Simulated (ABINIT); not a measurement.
**AgCl (Pm-3m): changed settings of a GW run in ABINIT**

A base run on AgCl (Pm-3m), then changed inputs.

Calculated with ABINIT 10.8.3; LDA and many-body steps on it, plane waves.

**1. Starting point**

Symmetry: Pm-3m, No. 221, cubic system. The conventional cell has a = 3.434 Å, b = 3.434 Å, c = 3.434 Å, α = 90.00°, β = 90.00°, γ = 90.00°. Nearest to Ag lie 8 Cl at 2.97 Å. Nearest to Cl lie 8 Ag at 2.97 Å. Farther neighbours and most contacts between anions are not listed.

As a file:

```cif
data_structure
_symmetry_space_group_name_H-M 'P 1'
_symmetry_Int_Tables_number 1
_cell_length_a 3.4340
_cell_length_b 3.4340
_cell_length_c 3.4340
_cell_angle_alpha 90.000
_cell_angle_beta 90.000
_cell_angle_gamma 90.000
_cell_volume 40.49
loop_
_atom_site_label
_atom_site_type_symbol
_atom_site_fract_x
_atom_site_fract_y
_atom_site_fract_z
_atom_site_occupancy
Ag1 Ag 0.00000 0.00000 0.00000 1
Cl2 Cl 0.50000 0.50000 0.50000 1
```

The cell and positions are those that the Materials Project relaxed with its own functionals (PBE, PBE+U or r2SCAN), kept fixed. This is not the form that AgCl usually takes at ambient conditions.

**2. Screening, 4×4×4 mesh, 62 bands, screening to 141.5 eV**

This step: ABINIT 10.8.3; RPA screening on LDA, plane waves, norm-conserving pseudopotentials.

The RPA dielectric matrix is built and inverted for each q.

run.abi reads:

```
acell 3*1.0 Angstrom
rprim 
  3.433973000000 0.000000000000 0.000000000000
  0.000000000000 3.433973000000 0.000000000000
  0.000000000000 0.000000000000 3.433973000000
ntypat 2
znucl 47 17
natom 2
typat 1 2
xred 
  0.000000000000 0.000000000000 0.000000000000
  0.500000000000 0.500000000000 0.500000000000
pp_dirpath "pseudos"
pseudos "Ag.upf, Cl.upf"
ecut 39
ngkpt 4 4 4
nshiftk 1
shiftk 0 0 0
kptopt 1
chksymbreak 0
istwfk *1
occopt 1
irdwfk 1
optdriver 3
nband 62
ecuteps 5.2
inclvkb 2
awtr 1
symchi 1
indata_prefix "in"
outdata_prefix "out"
tmpdata_prefix "tmp"
```

On the command line:

```sh
> OMP_NUM_THREADS=1 mpirun -n 4 abinit run.abi > log
```

The program printed:

```text
.Version 10.8.3 of ABINIT. v10.8.2 released Aug 2026.

 Symmetries : space group Pm -3 m (#221); Bravais cP (primitive cubic)
[... echo of the input left out ...]
== DATASET  1 ==================================================================
-   mpi_nproc: 4, omp_nthreads: 1 (-1 if OMP is not activated)

--- !DatasetInfo
iteration_state: {dtset: 1, }
dimensions: {natom: 2, nkpt: 10, mband: 62, nsppol: 1, nspinor: 1, nspden: 1, mpw: 3197, }
cutoff_energies: {ecut:  39.0, pawecutdg:  -1.0, }
electrons: {nelect:   2.60000000E+01, charge:   0.00000000E+00, occopt:   1.00000000E+00, tsmear:   1.00000000E-02, }

 SCREENING: Calculation of the susceptibility and dielectric matrices

 Based on a program developped by R.W. Godby, V. Olevano, G. Onida, and L. Reining.
 Incorporated in ABINIT by V. Olevano, G.-M. Rignanese, and M. Torrent.
.Using double precision arithmetic ; gwpc =  8

[... cell and pseudopotentials left out ...]
--------------------------------------------------------------------------------

 ==== K-mesh for the wavefunctions ====
 Number of points in the irreducible wedge :    10
[... list of points left out ...]
 Together with 48 symmetry operations and time-reversal symmetry
 yields    64 points in the full Brillouin Zone.

 ==== Q-mesh for the screening function ====
 Number of points in the irreducible wedge :    10
[... list of points left out ...]
 Together with 48 symmetry operations and time-reversal symmetry
 yields    64 points in the full Brillouin Zone.

 setmesh: FFT mesh size selected  =    25x   25x   25
          total number of points  =        15625

 vcoul_init : cutoff-mode = AUXILIARY_FUNCTION
 q-points for optical limit:   1
     1)      0.000010    0.000020    0.000030

- screening: taking advantage of time-reversal symmetry
- Maximum band index for partially occupied states nbvw = 13
- Remaining bands to be divided among processors   nbcw = 49
- Number of bands treated by each node ~12

 Number of electrons calculated from density =   26.0000; Expected =   26.0000
 average of density, n =  0.095145
 r_s =    1.3589
 omega_plasma =   29.7542 [eV]

 calculating chi0 at frequencies [eV] :
  1    0.000000E+00    0.000000E+00
  2    0.000000E+00    2.975423E+01

--------------------------------------------------------------------------------
  q-point number  1        q = ( 0.000000, 0.000000, 0.000000) [r.l.u.]
--------------------------------------------------------------------------------
[... chi0 elements left out ...]
 For q-point:  0.000010 0.000020 0.000030
  dielectric constant =   8.3489
  dielectric constant without local fields =   8.8009

  Average fulfillment of the sum rule on Im[epsilon] for q-point    1 :     48.36  [%]
[... wings left out ...]
  q-point number  2        q = ( 0.250000, 0.000000, 0.000000) [r.l.u.]
--------------------------------------------------------------------------------
[... chi0 elements left out ...]
  Average fulfillment of the sum rule on Im[epsilon] for q-point    2 :     65.41  [%]

 [... 8 further q-points ...]
```

The job ended after 13 s (4 MPI ranks of Arm Neoverse V2, shared host; peak memory 0.61 GiB; 52 s of CPU time).

Numbers from this step:

```
ε∞ with local fields, on this mesh, along the program's q direction : 8.349
the same without local fields                                       : 8.801
plasma frequency                                                    : 29.75 eV
plane waves in the screening matrix                                 : 171
```

Local fields lower ε∞ by 5 %. On a Γ-centred mesh this coarse the value itself is usually too large, while a short band sum pulls it down.

**3. Base**

The self-energy is evaluated for the states that the input lists, and the levels follow from it, in one-shot runs by the linearised quasiparticle equation.

This step: G0W0 on LDA, plane waves, norm-conserving pseudopotentials.

Changes to run.abi since step 2:

```diff
@@ -23,8 +23,17 @@
 irdwfk 1
-optdriver 3
+optdriver 4
 nband 62
+gwcalctyp 0
+ecutsigx 39
+symsigma 1
+nkptgw 2
+kptgw 
+  0.5000000000 0.0000000000 0.0000000000
+  0.0000000000 0.0000000000 0.0000000000
+bdgw 
+  12 15
+  11 16
 ecuteps 5.2
-inclvkb 2
-awtr 1
-symchi 1
+irdscr 1
+ppmodel 1
 indata_prefix "in"
```

The program printed:

```text
.Version 10.8.3 of ABINIT. v10.8.2 released Aug 2026.

 Symmetries : space group Pm -3 m (#221); Bravais cP (primitive cubic)
[... echo of the input left out ...]
== DATASET  1 ==================================================================
-   mpi_nproc: 4, omp_nthreads: 1 (-1 if OMP is not activated)

--- !DatasetInfo
iteration_state: {dtset: 1, }
dimensions: {natom: 2, nkpt: 10, mband: 62, nsppol: 1, nspinor: 1, nspden: 1, mpw: 3197, }
cutoff_energies: {ecut:  39.0, pawecutdg:  -1.0, }
electrons: {nelect:   2.60000000E+01, charge:   0.00000000E+00, occopt:   1.00000000E+00, tsmear:   1.00000000E-02, }

 SIGMA: Calculation of the GW corrections

 Based on a program developped by R.W. Godby, V. Olevano, G. Onida, and L. Reining.
 Incorporated in ABINIT by V. Olevano, G.-M. Rignanese, and M. Torrent.
.Using double precision arithmetic ; gwpc =  8

[... cell and pseudopotentials left out ...]
--------------------------------------------------------------------------------

 ==== K-mesh for the wavefunctions ====
 Number of points in the irreducible wedge :    10
[... list of points left out ...]
 Together with 48 symmetry operations and time-reversal symmetry
 yields    64 points in the full Brillouin Zone.

 ==== Q-mesh for screening function ====
 Number of points in the irreducible wedge :    10
[... list of points left out ...]
 Together with 48 symmetry operations and time-reversal symmetry
 yields    64 points in the full Brillouin Zone.

 vcoul_init : cutoff-mode = AUXILIARY_FUNCTION
 q-points for optical limit:   1
     1)      0.000010    0.000020    0.000030
 setmesh: FFT mesh size selected  =    40x   40x   40
          total number of points  =        64000

 Number of electrons calculated from density =   26.0000; Expected =   26.0000
 average of density, n =  0.095145
 r_s =    1.3589
 omega_plasma =   29.7542 [eV]

 === KS Band Gaps ===
  >>>> For spin  1
   Minimum direct gap =   1.7872 [eV], located at k-point      :   0.0000  0.0000  0.0000
   Fundamental gap    =   0.2732 [eV], Top of valence bands at :   0.5000  0.0000  0.0000
                                       Bottom of conduction at :   0.0000  0.0000  0.0000
 SIGMA fundamental parameters:
 PLASMON POLE MODEL  1
 number of plane-waves for SigmaX                 3191
 number of plane-waves for SigmaC and W            171
 number of plane-waves for wavefunctions          3191
 number of bands                                    62
 number of independent spin polarizations            1
 number of spinorial components                      1
 number of k-points in IBZ                          10
 number of q-points in IBZ                          10
 number of symmetry operations                      48
 number of k-points in BZ                           64
 number of q-points in BZ                           64
 number of frequencies for dSigma/dE                 9
 frequency step for dSigma/dE [eV]                0.25
 number of omega for Sigma on real axis              0
 max omega for Sigma on real axis  [eV]           0.00
 zcut for avoiding poles [eV]                     0.10

 EPSILON^-1 parameters (SCR file):
 dimension of the eps^-1 matrix on file            171
 dimension of the eps^-1 matrix used               171
 number of plane-waves for wavefunctions          3191
 number of bands                                    62
 number of q-points in IBZ                          10
 number of frequencies                               2
 number of real frequencies                          1
 number of imag frequencies                          1

 matrix elements of self-energy operator (all in [eV])

 Perturbative Calculation

--- !SelfEnergy_ee
iteration_state: {dtset: 1, }
kpoint     : [   0.500,    0.000,    0.000, ]
spin       : 1
KS_gap     :    4.617
QP_gap     :    5.981
Delta_QP_KS:    1.364
data: !SigmaeeData |
     Band     E0 <VxcDFT>   SigX SigC(E0)      Z dSigC/dE  Sig(E)    E-E0       E
       12   4.514 -18.976 -23.695   3.866   0.787  -0.271 -19.647  -0.671   3.844
       13   4.514 -18.976 -23.695   3.866   0.787  -0.271 -19.647  -0.671   3.844
       14   9.131 -10.713  -5.763  -4.107   0.822  -0.216 -10.019   0.694   9.824
       15   9.796 -14.024  -8.174  -4.628   0.797  -0.255 -13.051   0.973  10.769

--- !SelfEnergy_ee
iteration_state: {dtset: 1, }
kpoint     : [   0.000,    0.000,    0.000, ]
spin       : 1
KS_gap     :    1.787
QP_gap     :    3.291
Delta_QP_KS:    1.504
data: !SigmaeeData |
     Band     E0 <VxcDFT>   SigX SigC(E0)      Z dSigC/dE  Sig(E)    E-E0       E
       11   3.000 -14.227 -18.416   3.239   0.783  -0.278 -14.971  -0.744   2.257
       12   3.000 -14.227 -18.416   3.239   0.783  -0.278 -14.971  -0.744   2.257
       13   3.000 -14.227 -18.416   3.239   0.783  -0.278 -14.971  -0.744   2.257
       14   4.787 -11.879  -7.280  -3.670   0.819  -0.221 -11.119   0.760   5.548
       15  13.687 -12.371  -7.117  -4.190   0.817  -0.224 -11.502   0.869  14.556
       16  13.687 -12.371  -7.117  -4.190   0.817  -0.224 -11.502   0.869  14.556

== END DATASET(S) ==============================================================
================================================================================

 -outvars: echo values of variables after computation  --------
           etotal      0.0000000000E+00
            nband          62
             nkpt          10
          spgroup         221
 [... the other variables as echoed above ...]

 Calculation completed.
```

It took 5 s on 4 MPI ranks; peak memory 0.66 GiB.

Numbers from this step:

| Quantity | Value |
| --- | --- |
| G0W0 gap on the points computed | 1.704 eV |
| starting gap on the mesh | 0.2732 eV |
| k of the valence top | 0.5, 0, 0 |
| k of the conduction bottom | 0, 0, 0 |
| Z at the valence top | 0.787 |
| Z at the conduction bottom | 0.819 |
| least direct G0W0 gap on the computed points | 3.291 eV |

The gap on the mesh goes from 0.27 eV to 1.70 eV, a correction of +1.43 eV.

[end of part 1 of 2]

[Paths, hosts, dates, memory and timing lines, banners, echoed tables and standing remarks are left out of the program output.]

[Logs are printed without paths, hosts, clocks, repeated set-up lines and the standing remarks that a program may print on its own settings, such as how far it seeks lower states.]

[Runs of the session that timed out or met a known fault of the program may be left out.]

[Hosts, paths, dates, database ids (printed as entryN), source tags and the programs' standing remarks are cut or masked in the printed files.]

[G0W0 gaps are taken among the corrected bands and points alone; a level outside them can change the order at an edge.]

[Where the unnamed code stands beside ABINIT at settings called matched, ABINIT's density can come from a denser mesh and the files from another edition; pairs whose starting gaps differed by over 0.03 eV were left out, so agreement reads better than it is.]
